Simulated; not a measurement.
# What other settings do to the phonons of EuSe (Fm-3m), part 2 of 2

Which inputs matter for the phonons of EuSe (Fm-3m), and which break the run?

DFT PBEsol+U, scalar-relativistic, plane waves, PAW.

So far. Step 2 (Modes at Γ): Before it was imposed, the acoustic sum rule was missed by 6.3e-5 eV/Å² and the charge sum rule by 9.2e-4 e. Small misses are needed for a sound result but don't prove that mesh and cutoff are converged. The lowest optical mode is real, 124 cm⁻¹.

**3. Phonons on a q mesh**

Stability and thermal properties need the whole zone. Linear response on a 4×4×4 q mesh gives force constants as far as a supercell of that size would, and the tensors from the zone-centre run are typed in so that the long-range dipole term is interpolated apart.

File input.yaml:

```yaml
crystal:
  lattice:
    - [0.0, 3.0526493535, 3.0526493535]
    - [3.0526493535, 0.0, 3.0526493535]
    - [3.0526493535, 3.0526493535, 0.0]
  atoms:
    - { symbol: Eu, position: [0.0, 0.0, 0.0], spin: 7.56 }
    - { symbol: Se, position: [0.5, 0.5, 0.5] }
kpoints:
  mp_grid: { grid: [8, 8, 8] }
hamiltonian:
  xc: pbesol
  hubbard: { sites: [{ species: Eu, l: f, u_eff: 6.0 }] }
scf:
  occupations: { method: gaussian, width: 0.02 }
  convergence: { dr2_threshold: 1.0e-10 }
output:
  eigenvalues: true
  populations: true
magnetization:
  spin_polarized: true
phonons:
  method: dfpt
  qmesh: [4, 4, 4]
  temperatures: { t_max: 1000, t_step: 50 }
  qpath:
    path:
      - [[0.0, 0.0, 0.0], [0.5, 0.0, 0.5], [0.625, 0.25, 0.625]]
      - [[0.375, 0.375, 0.75], [0.0, 0.0, 0.0], [0.5, 0.5, 0.5], [0.5, 0.25, 0.75], [0.5, 0.0, 0.5]]
    npoints: 10
  non_analytic_term:
    high_frequency_dielectric_tensor: [[7.4441, 0.0, 0.0], [0.0, 7.4441, 0.0], [0.0, 0.0, 7.4441]]
    born_effective_charges:
      - { species: Eu, tensor: [[2.5944, 0.0, 0.0], [0.0, 2.5944, 0.0], [0.0, 0.0, 2.5944]] }
      - { species: Se, tensor: [[-2.5944, 0.0, 0.0], [0.0, -2.5944, 0.0], [0.0, 0.0, -2.5944]] }
    source: "zone-centre run at this cell"
```

On the command line:

```
$ dft run input.yaml --threads 4 --pin off --max-ram 14336MiB --backend cpu --events-out ev --progress --plain --runs-dir out
```

Numbers of over 12 decimals in the logs are rounded to 6 here.

The program printed:

```text
[...]
Crystal: 2 atoms, lattice volume = 56.893 Å³
Basis set: ecut = 420 eV, 1139 PW (Γ), exchange–correlation on 60×60×60 points (8 copies of the dense FFT grid, shifted against one another)
Bands: 27, of which v1, the nominal top of the filled ones, is band 17 counted from 1 (16 counted from 0)
Symmetry: 48 space group operations
[...]
k-points: 29 of 512
[...]
SCF 1 converged in 6 iterations: F = -14092.493673 eV  dr2 = 4.71e-12
[...]
Bands: 25, of which v1, the nominal top of the filled ones, is band 17 counted from 1 (16 counted from 0)
k-points: 59 of 512 (irreducible under 8 space group operations, time reversal used)
[...]
SCF iter   3: F=-14092.493673 eV  HF=-14092.493673 eV  |F-HF|=3.64e-11  |Δ(HF+E_count)|=  9.09e-12  Δρ=2.11e-7 (↑1.94e-7 ↓2.11e-7)  dr2=9.91e-12  dr2_m=1.99e-11  M=7.000 μB ∫|m|=7.142 μB  ethr=1.00e-12  ⟨swp⟩=4.9  Hψ=12607  notcnv=0
SCF 2 converged in 3 iterations: F = -14092.493673 eV  dr2 = 9.91e-12
NSCF: frozen V_eff on 29 k-points
[...]
DFPT response loops at q = (0, 0, 0) (fractional): preconditioner auto → none (the input reference at scf.mixing.eps_inf says where Resta's filter doesn't serve); β = 0.30; Anderson in place of MSR1
[...]
SCF converged after 3 iterations
Magnetization: 7.0000 μB (20.0000 up, 13.0000 down)
Absolute magnetization: 7.1371 μB (∫|ρ↑−ρ↓|, with the PAW one-centre terms)
[...]
Per-site moments (μB) at R_I (Å): [(6.876562, 1.259218), (-0.065928, 1.259218)]
Free energy (F): -14092.493673 eV
[...]
Internal energy: -14092.493673 eV  (E = F + TS)
E sigma→0 (E₀):  -14092.493673 eV
Fermi energy:    10.006268 eV
[...]
--- Band table (eV; the first three rows and the last of 118) ---
  k-point 0 ↑: bands = [... 13 lower, 8.3601, 8.5451, 8.5451, 8.5451, 9.7723, 9.7723, 9.7723, 11.6606, ... 4 higher]
  k-point 1 ↑: bands = [... 13 lower, 8.3719, 8.5236, 8.5236, 8.5459, 9.2161, 9.4345, 9.4345, 12.0433, ... 4 higher]
  k-point 2 ↑: bands = [... 13 lower, 8.3957, 8.4760, 8.4760, 8.5477, 8.7455, 8.9128, 8.9128, 12.3544, ... 4 higher]
  k-point 58 ↓: bands = [... 13 lower, 13.3923, 13.3923, 15.0847, 15.8027, 16.7945, 18.7545, 18.7545, 19.0324, ... 4 higher]
Occupation matrices written to <dir>
--- Phonons (Γ-DFPT): 2 representative perturbations + reference (Σ response iterations 18) ---
  ASR residual: 6.326e-5 → 0.000e0 eV/Å²; symmetrization residual: 1.832e-11 eV/Å²
  ASR residual per site (eV/Å²): 6.33e-5 4.00e-5
  Γ frequencies (cm⁻¹): 0.00 0.00 0.00 124.43 124.43 124.43
--- Phonons (arbitrary-q DFPT): 8 irreducible q on the 4×4×4 mesh ---
  q = [0.0000, 0.0000, 0.0000] (star 1, of the zone-centre solve; hermiticity 6.00e-13, symmetrization 6.19e-12): -0.00 -0.00 0.00 124.43 124.43 124.43
  q = [0.0000, 0.0000, 0.2500] (star 8, 2 solved perturbations in 288 linear systems a pass and spin channel, the states on 120 of 512 k-point pairs; hermiticity 1.24e-9, symmetrization 2.56e-12): 54.14 54.14 76.94 125.87 125.87 169.12
[...]
sum rule: each row above includes the acoustic sum rule's correction from the zone centre's row sums; it moved no ω² by more than (0.37 cm⁻¹)²
  mesh force constants: q→R imaginary residual 3.91e-18; ASR residual 6.326e-5 → 0.000e0 eV/Å²; symmetrization residual 2.665e-15 eV/Å²
  interpolated dispersion: 63 rows × 6 modes
  density of states and harmonic sums: on the 20×20×20 q-mesh, interpolated from the force constants of a 4×4×4 supercell (with the dipole–dipole term of supplied tensors)
  largest difference from the sums on the solved wave vectors: F 1.36e-2 eV, S 1.77e-5 and C_V 4.00e-6 eV/K
  zero-point energy: 0.039501 eV/cell   skipped modes (ω ≤ 0): 3   left out of the sums: 6.25e-5 of the cell's modes: C_V's classical limit lies that fraction below 3 k_B per atom; for a crystal, a wire or a layer, F and S can be off by more, and a phonons.interpolated_qmesh denser along its periods is the remedy for the sampling
--- Löwdin populations: 2 sites ---
  site symbol       q [e]    m [muB]
     0     Eu     16.7438     7.0854
     1     Se     16.2287    -0.0911
  spilling = 0.000833 (of n_electrons = 33.000000)
```

The job ended after 6.1 min (4 threads of Arm Neoverse V2, shared host; peak memory 3.6 GiB; 22 min of CPU time).

This step gave:

```yaml
lowest_frequency_on_the_path: 0 cm⁻¹
highest_frequency_on_the_path_or_at_a_solved_wavevector: 174.7 cm⁻¹
mean_frequency: 106.2 cm⁻¹
debye_temperature_second_moment: 207 K
logarithmic_mean_frequency: 99.9 cm⁻¹
lowest_mode_on_the_q_mesh_acoustic_modes_at_gamma_apart: 41.93 cm⁻¹
zero_point_energy_per_atom: 19.75 meV
heat_capacity_at_300_k: 24.36 J/(mol atoms K)
vibrational_entropy_at_300_k: 43.60 J/(mol atoms K)
```

Frequencies (cm⁻¹) solved at each irreducible wavevector; negative means imaginary. Frequencies by wavevector, by row:

```
q in reciprocal lattice units  star  mode 1  mode 2  mode 3  mode 4  mode 5  mode 6
                        0 0 0     1       0       0       0   124.4   124.4   124.4
                     0 0 0.25     8    54.1    54.1    76.9   125.9   125.9   169.1
                     0 0 -0.5     4    79.4    79.4   122.5   122.5   126.6   148.6
                  0 0.25 0.25     6    41.9    41.9    94.1   129.2   129.2   149.4
                  0 0.25 -0.5    24    69.2    78.6    97.7     127   134.1   145.2
                 0 0.25 -0.25    12    61.5    78.9   109.3   122.7   135.8     147
                  0 -0.5 -0.5     3    57.9    57.9    85.8   129.7   129.7   142.2
              0.25 -0.5 -0.25     6    74.5    74.5    95.8   130.2   138.5   138.5
```

Symmetry leaves 8 wavevectors to solve. The lowest mode among them, the acoustic zeros apart, lies at q = (0, 0.25, 0.25) and is real, 41.9 cm⁻¹.

**4. Test: finite displacements in a 3×3×3 supercell**

The change under test: finite displacements in a 3×3×3 supercell. Against the base run the input also has no typed dielectric and Born tensors and a cap on SCF iterations.

input.yaml, the sections that differ from step 3:

```yaml
scf:
  occupations: { method: gaussian, width: 0.02 }
  max_iter: 50
output:
  eigenvalues: true
phonons:
  method: fd
  supercell: [3, 3, 3]
  temperatures: { t_max: 1000, t_step: 50 }
  qpath:
    path:
      - [[0.0, 0.0, 0.0], [0.5, 0.0, 0.5], [0.625, 0.25, 0.625]]
      - [[0.375, 0.375, 0.75], [0.0, 0.0, 0.0], [0.5, 0.5, 0.5], [0.5, 0.25, 0.75], [0.5, 0.0, 0.5]]
    npoints: 10
# crystal, kpoints, hamiltonian, magnetization: as in step 3
```

The program printed:

```text
Error: 3 input errors — fix all and re-run
  1. invalid value for `phonons.supercell`: axis 0: the count 3 must divide kpoints.mp_grid.grid dimension 8 — the displaced supercells solve the k-mesh folded onto them, whose points must be the deck's own; the next dimension that the batch's repeats divide is 9
  2. invalid value for `phonons.supercell`: axis 1: the count 3 must divide kpoints.mp_grid.grid dimension 8 — the displaced supercells solve the k-mesh folded onto them, whose points must be the deck's own; the next dimension that the batch's repeats divide is 9
  3. invalid value for `phonons.supercell`: axis 2: the count 3 must divide kpoints.mp_grid.grid dimension 8 — the displaced supercells solve the k-mesh folded onto them, whose points must be the deck's own; the next dimension that the batch's repeats divide is 9
```

Wall time 0.02 s (4 threads); peak memory 0.031 GiB.

The program refused the input before any cycle.

The program's message: “Error: 3 input errors — fix all and re-run
  1. invalid value for `phonons.supercell`: axis 0: the count 3 must divide kpoints.mp_grid.grid dimension 8 — the displaced supercells solve the k-mesh fold …”

The fault put into the input: a supercell that doesn't divide the k mesh.

**5. Test: Gaussian smearing 0.3 eV**

The change under test: Gaussian smearing 0.3 eV. Smearing changes how the states near the Fermi level or the gap screen a displacement. Against the base run the input also has a 2×2×2 q mesh and no typed dielectric and Born tensors.

input.yaml, as its differences from that of step 4:

```diff
@@ -14,6 +14,7 @@
 scf:
-  occupations: { method: gaussian, width: 0.02 }
-  max_iter: 50
+  occupations: { method: gaussian, width: 0.3 }
+  convergence: { dr2_threshold: 1.0e-10 }
 output:
   eigenvalues: true
+  populations: true
 magnetization:
@@ -21,4 +22,4 @@
 phonons:
-  method: fd
-  supercell: [3, 3, 3]
+  method: dfpt
+  qmesh: [2, 2, 2]
   temperatures: { t_max: 1000, t_step: 50 }
```

The program printed:

```text
[...]
Crystal: 2 atoms, lattice volume = 56.893 Å³
Basis set: ecut = 420 eV, 1139 PW (Γ), exchange–correlation on 60×60×60 points (8 copies of the dense FFT grid, shifted against one another)
Bands: 27, of which v1, the nominal top of the filled ones, is band 17 counted from 1 (16 counted from 0)
Symmetry: 48 space group operations
[...]
k-points: 29 of 512
[...]
SCF 1 converged in 8 iterations: F = -14092.493886 eV  dr2 = 5.07e-12
[...]
a single point of the input's cell can leave the moments in the input for a lower state (scf.lower_state_search): this run first made a single point of its cell. This run's own SCFs start from the density of the state that the single point found, with the moments in the input. The single point stayed on the moments in the input.
Bands: 25, of which v1, the nominal top of the filled ones, is band 17 counted from 1 (16 counted from 0)
k-points: 59 of 512 (irreducible under 8 space group operations, time reversal used)
[...]
Stability of the state it starts from, as read at its close in the collinear treatment: not read negative (Ritz values of 1 − χ₀K, real part plus size of imaginary part, from 0.79 to 1.2, by its mixing steps under the symmetry group of the SCF that read it); nothing settles its magnetic order
[...]
SCF iter   3: F=-14092.493886 eV  HF=-14092.493886 eV  |F-HF|=5.46e-12  |Δ(HF+E_count)|=  1.27e-11  Δρ=1.17e-7 (↑9.10e-8 ↓1.17e-7)  dr2=6.89e-12  dr2_m=3.99e-12  M=7.000 μB ∫|m|=7.143 μB  ethr=1.00e-12  ⟨swp⟩=4.8  Hψ=12519  notcnv=0
SCF 2 converged in 3 iterations: F = -14092.493886 eV  dr2 = 6.89e-12
[...]
SCF iter   3: F=-14092.493886 eV  HF=-14092.493886 eV  |F-HF|=1.46e-11  |Δ(HF+E_count)|=  9.09e-12  Δρ=9.92e-8 (↑9.92e-8 ↓9.66e-8)  dr2=1.32e-11  dr2_m=2.12e-12  M=7.000 μB ∫|m|=7.143 μB  ethr=1.00e-12  ⟨swp⟩=1.0  Hψ=3138  notcnv=0
SCF 3 converged in 3 iterations: F = -14092.493886 eV  dr2 = 1.32e-11
[...]
SCF iter   6: F=-14092.493673 eV  HF=-14092.493673 eV  |F-HF|=1.09e-10  |Δ(HF+E_count)|=   1.71e-9  Δρ=3.50e-7 (↑3.50e-7 ↓3.44e-7)  dr2=5.35e-12  dr2_m=6.05e-11  M=7.000 μB ∫|m|=7.142 μB  ethr=1.00e-12  ⟨swp⟩=9.1  Hψ=12488  notcnv=0
SCF 4 converged in 6 iterations: F = -14092.493673 eV  dr2 = 5.35e-12
[...]
Bands: 21, of which v1, the nominal top of the filled ones, is band 17 counted from 1 (16 counted from 0)
k-points: 60 of 512 (irreducible under 12 space group operations)
[...]
Eigensolver: Dense (120 Hₖ)
SCF iter   1: F=—  HF=-14092.491665 eV  |F-HF|=—  |Δ(HF+E_count)|=         —  Δρ=5.58e-5 (↑5.58e-5 ↓4.82e-5)  dr2=1.27e-6  dr2_m=3.56e-7  M=7.000 μB ∫|m|=7.142 μB  β_m=0.30  ethr=1.00e-1
[...]
SCF iter   6: F=-14092.491666 eV  HF=-14092.491666 eV  |F-HF|=5.09e-11  |Δ(HF+E_count)|=  5.69e-10  Δρ=4.64e-7 (↑4.64e-7 ↓3.89e-7)  dr2=4.50e-11  dr2_m=5.41e-11  M=7.000 μB ∫|m|=7.142 μB  ethr=1.00e-12
SCF 1 converged in 6 iterations: F = -14092.491666 eV  dr2 = 4.50e-11
[...]
DFPT response loops at Γ: preconditioner auto → Kerker (q_TF=auto, 2.492 Å⁻¹) (partly filled bands, converged f_vac=0.011); β = 1.00, the filter's whole step (`scf.mixing.beta` (0.30) is not read by the response loops under this deck's `scf.mixing.preconditioner`; to damp them name `kerker` or `kerker_dos`, under which they read `scf.mixing.beta`, and type it under 1.00, their step now; both keys bind the ground state too); Broyden in place of MSR1
[...]
SCF converged after 3 iterations
Magnetization: 7.0000 μB (20.0000 up, 13.0000 down)
Absolute magnetization: 7.1382 μB (∫|ρ↑−ρ↓|, with the PAW one-centre terms)
[...]
Per-site moments (μB) at R_I (Å): [(6.876449, 1.259218), (-0.066479, 1.259218)]
Free energy (F): -14092.493886 eV
[...]
Internal energy: -14092.493010 eV  (E = F + TS)
E sigma→0 (E₀):  -14092.493448 eV
Entropy (-TS):   -0.000876 eV (-0.438 meV/atom)
Fermi energy:    10.016699 eV
[...]
--- Band table (eV; the first three rows and the last of 118) ---
  k-point 0 ↑: bands = [... 13 lower, 8.3579, 8.5427, 8.5427, 8.5427, 9.7713, 9.7713, 9.7713, 11.6598, ... 4 higher]
  k-point 1 ↑: bands = [... 13 lower, 8.3696, 8.5212, 8.5212, 8.5435, 9.2149, 9.4334, 9.4334, 12.0425, ... 4 higher]
  k-point 2 ↑: bands = [... 13 lower, 8.3935, 8.4736, 8.4736, 8.5453, 8.7440, 8.9115, 8.9115, 12.3537, ... 4 higher]
  k-point 58 ↓: bands = [... 13 lower, 13.3924, 13.3924, 15.0845, 15.8023, 16.7943, 18.7528, 18.7528, 19.0306, ... 4 higher]
Occupation matrices written to <dir>
[...]
ASR residual: 1.064e-4 → 0.000e0 eV/Å²; symmetrization residual: 1.386e-6 eV/Å²
  ASR residual per site (eV/Å²): 1.06e-4 6.71e-5
  Γ frequencies (cm⁻¹): 0.00 0.00 0.00 124.76 124.76 124.76
  Unit cell's response to a homogeneous field: 3 representative field directions (Σ response iterations 24)
  ε∞ (high-frequency dielectric tensor):
        7.444077     0.000000     0.000000
        0.000000     7.444077     0.000000
        0.000000     0.000000     7.444077
  ε⁰ (static dielectric tensor): not given — the deck does not say what the cell's rigid motions are, and on a molecule in a box or a wire the rigid rotations would enter the sum over the modes at Γ. For a crystal or a slab, whose only rigid motions are the translations, set phonons.rigid_motions: translations.
  Born effective charges Z* (e; rows j = field, columns β = displacement):
    site 0:
         2.59439    0.00000    0.00000
         0.00000    2.59439    0.00000
        -0.00000    0.00000    2.59439
    site 1:
        -2.59439   -0.00000   -0.00000
        -0.00000   -2.59439   -0.00000
         0.00000   -0.00000   -2.59439
  Z* charge neutrality: 9.173e-4 e pre-enforcement
  solved inside a basis spanned on the 8×8×8 k-mesh, on 8×8×8 k-points, its susceptibility summed on 12×12×12: ε∞ is read to err by 2.4e-2, Z* by 1.8e-2 e; Z* is corrected for what the basis lacks
  optical modes at Γ without the LO–TO term, one row a degenerate level:
      ω (cm⁻¹)  modes    IR ((D/Å)²/amu)
        124.76      3             8.9647
  optical modes at Γ + LO–TO along q̂ = [1.0000, 0.0000, 0.0000]:
      ω (cm⁻¹)  modes    IR ((D/Å)²/amu)
        124.76      2             5.9765
        174.97      1             2.9882
  optical modes at Γ + LO–TO along q̂ = [0.0000, 1.0000, 0.0000]:
      ω (cm⁻¹)  modes    IR ((D/Å)²/amu)
        124.76      2             5.9765
        174.97      1             2.9882
  optical modes at Γ + LO–TO along q̂ = [0.0000, 0.0000, 1.0000]:
      ω (cm⁻¹)  modes    IR ((D/Å)²/amu)
        124.76      2             5.9765
        174.97      1             2.9882
--- Phonons (arbitrary-q DFPT): 3 irreducible q on the 2×2×2 mesh ---
[...]
interpolated dispersion: 63 rows × 6 modes
[...]
--- Löwdin populations: 2 sites ---
  site symbol       q [e]    m [muB]
     0     Eu     16.7443     7.0862
     1     Se     16.2282    -0.0919
  spilling = 0.000833 (of n_electrons = 33.000000)
```

The job ended after 2.3 min (4 threads; peak memory 1.6 GiB; 8.2 min of CPU time).

Numbers from this step:

| Property | Result |
| --- | --- |
| magnetization | 7.000 μB |
| absolute magnetization | 7.138 μB |
| site moments | 6.876, -0.06648 μB |
| gap on the k-mesh | 0.4682 eV |
| gap by spin | 0.4682, 1.927 eV |
| sum-rule residual before enforcement | 1.06e-4 eV/Å² |
| estimated error of the dielectric tensor | 0.02397 |
| highest frequency on the path or at a solved wavevector | 175 cm⁻¹ |
| mean frequency | 105.9 cm⁻¹ |
| Debye temperature (second moment) | 206 K |
| logarithmic mean frequency | 100.2 cm⁻¹ |
| highest optical mode at the zone centre (no LO-TO term) | 124.8 cm⁻¹ |
| lowest optical zone-centre mode | 124.8 cm⁻¹ |
| top of the zone-centre spectrum with the field | 175.0 cm⁻¹ |
| lowest mode on the q mesh (acoustic modes at Γ apart) | 58.05 cm⁻¹ |
| zero-point energy per atom | 19.7 meV |

Frequencies (cm⁻¹) solved at each irreducible wavevector; negative means imaginary. Frequencies by wavevector, by row:

```
q in reciprocal lattice units  star  mode 1  mode 2  mode 3  mode 4  mode 5  mode 6
                        0 0 0     1       0       0       0   124.8   124.8   124.8
                     0 0 -0.5     4    79.4    79.4   122.5   122.5   126.5   148.5
                  0 -0.5 -0.5     3      58      58    85.8   130.2   130.2   142.2
```

Without the LO-TO term. Patterns of degenerate modes are one choice out of their space. Modes at Γ, with each element's share of the kinetic energy:

```
mode  frequency (cm⁻¹)  symmetry  Eu %  Se %
   1               0.0  acoustic    66    34
   2               0.0  acoustic    66    34
   3               0.0  acoustic    66    34
   4             124.8       T1u    34    66
   5             124.8       T1u    34    66
   6             124.8       T1u    34    66
```

With Gaussian smearing 0.3 eV the modes at Γ move by up to 0.3 cm⁻¹.

**6. Summary of results**

| Property | Result |
| --- | --- |
| highest optical mode at the zone centre (no LO-TO term), base | 124 cm⁻¹ |
| lowest optical zone-centre mode, base | 124 cm⁻¹ |
| highest optical mode at the zone centre (no LO-TO term), Gaussian smearing 0.3 eV | 125 cm⁻¹ |
| lowest optical zone-centre mode, Gaussian smearing 0.3 eV | 125 cm⁻¹ |

What this shows: With finite displacements in a 3×3×3 supercell the run was refused at the start: a supercell that doesn't divide the k mesh. With Gaussian smearing 0.3 eV the modes at Γ move by up to 0.3 cm⁻¹. With the field response the log warns that the k mesh is coarse for the force constants too, so the frequencies may not be converged. The ferromagnetic order comes from parallel starting moments and need not be the ground state. Spin-orbit coupling is left out, which can matter for the heavy elements here. These are harmonic frequencies at zero temperature: anharmonic shifts, linewidths and thermal expansion are left out.

[Logs are printed without paths, hosts, clocks, repeated set-up lines and the standing remarks that a program may print on its own settings, such as how far it seeks lower states.]

[Hosts, paths, dates, database ids (printed as entryN), source tags and the programs' standing remarks are cut or masked in the printed files.]
